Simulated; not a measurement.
# Direct or indirect: WSeS sheet (P3m1)

```
W Se S
1.0
     3.25295    0.00000    0.00000
    -1.62648    2.81714    0.00000
     0.00000    0.00000   30.33489
W Se S
1 1 1
Direct
  0.00000 0.00000 0.31946
  0.66667 0.33333 0.26302
  0.66667 0.33333 0.37013
```

Method: PBE, independent particles, without spin-orbit coupling, line width 0.05 eV (Gaussian). The band structure gives a fundamental gap of 1.69 eV. The spectrum of vertical transitions near the edge:

```tsv
E (eV)	absorbance (%), E ∥ xy
1.20	0.00
1.32	0.00
1.44	0.00
1.56	0.00
1.68	1.73
1.80	4.41
1.92	4.30
2.04	4.26
2.16	4.29
2.28	4.41
2.40	4.75
2.52	17.08
2.64	16.39
2.76	16.97
2.88	15.03
```

(1) Is the gap direct or indirect, and about where do vertical transitions set in?

Results:

(1) Direct: the band path has its least direct gap at the fundamental one, 1.69 eV, and the curves rise from there. Lines are broadened by 0.05 eV, which spreads the edge.

Note: cells built here by substitution need not match a known phase.

Run times and hardware (PBE, WSeS, 3 atoms, k-mesh 9×9×1, cutoff 420 eV), all on 4 threads of Intel Xeon Platinum 8375C at 2.90GHz (Ice Lake), shared host:

| run | dense mesh | wall time |
| --- | --- | --- |
| cell relaxation | – | 12 s |
| SCF and bands | – | 6.5 s |
| SCF and optical response | 18×18×1 | 40 s |

[Logs are printed without paths, hosts, clocks, repeated set-up lines and the standing remarks that a program may print on its own settings, such as how far it seeks lower states.]
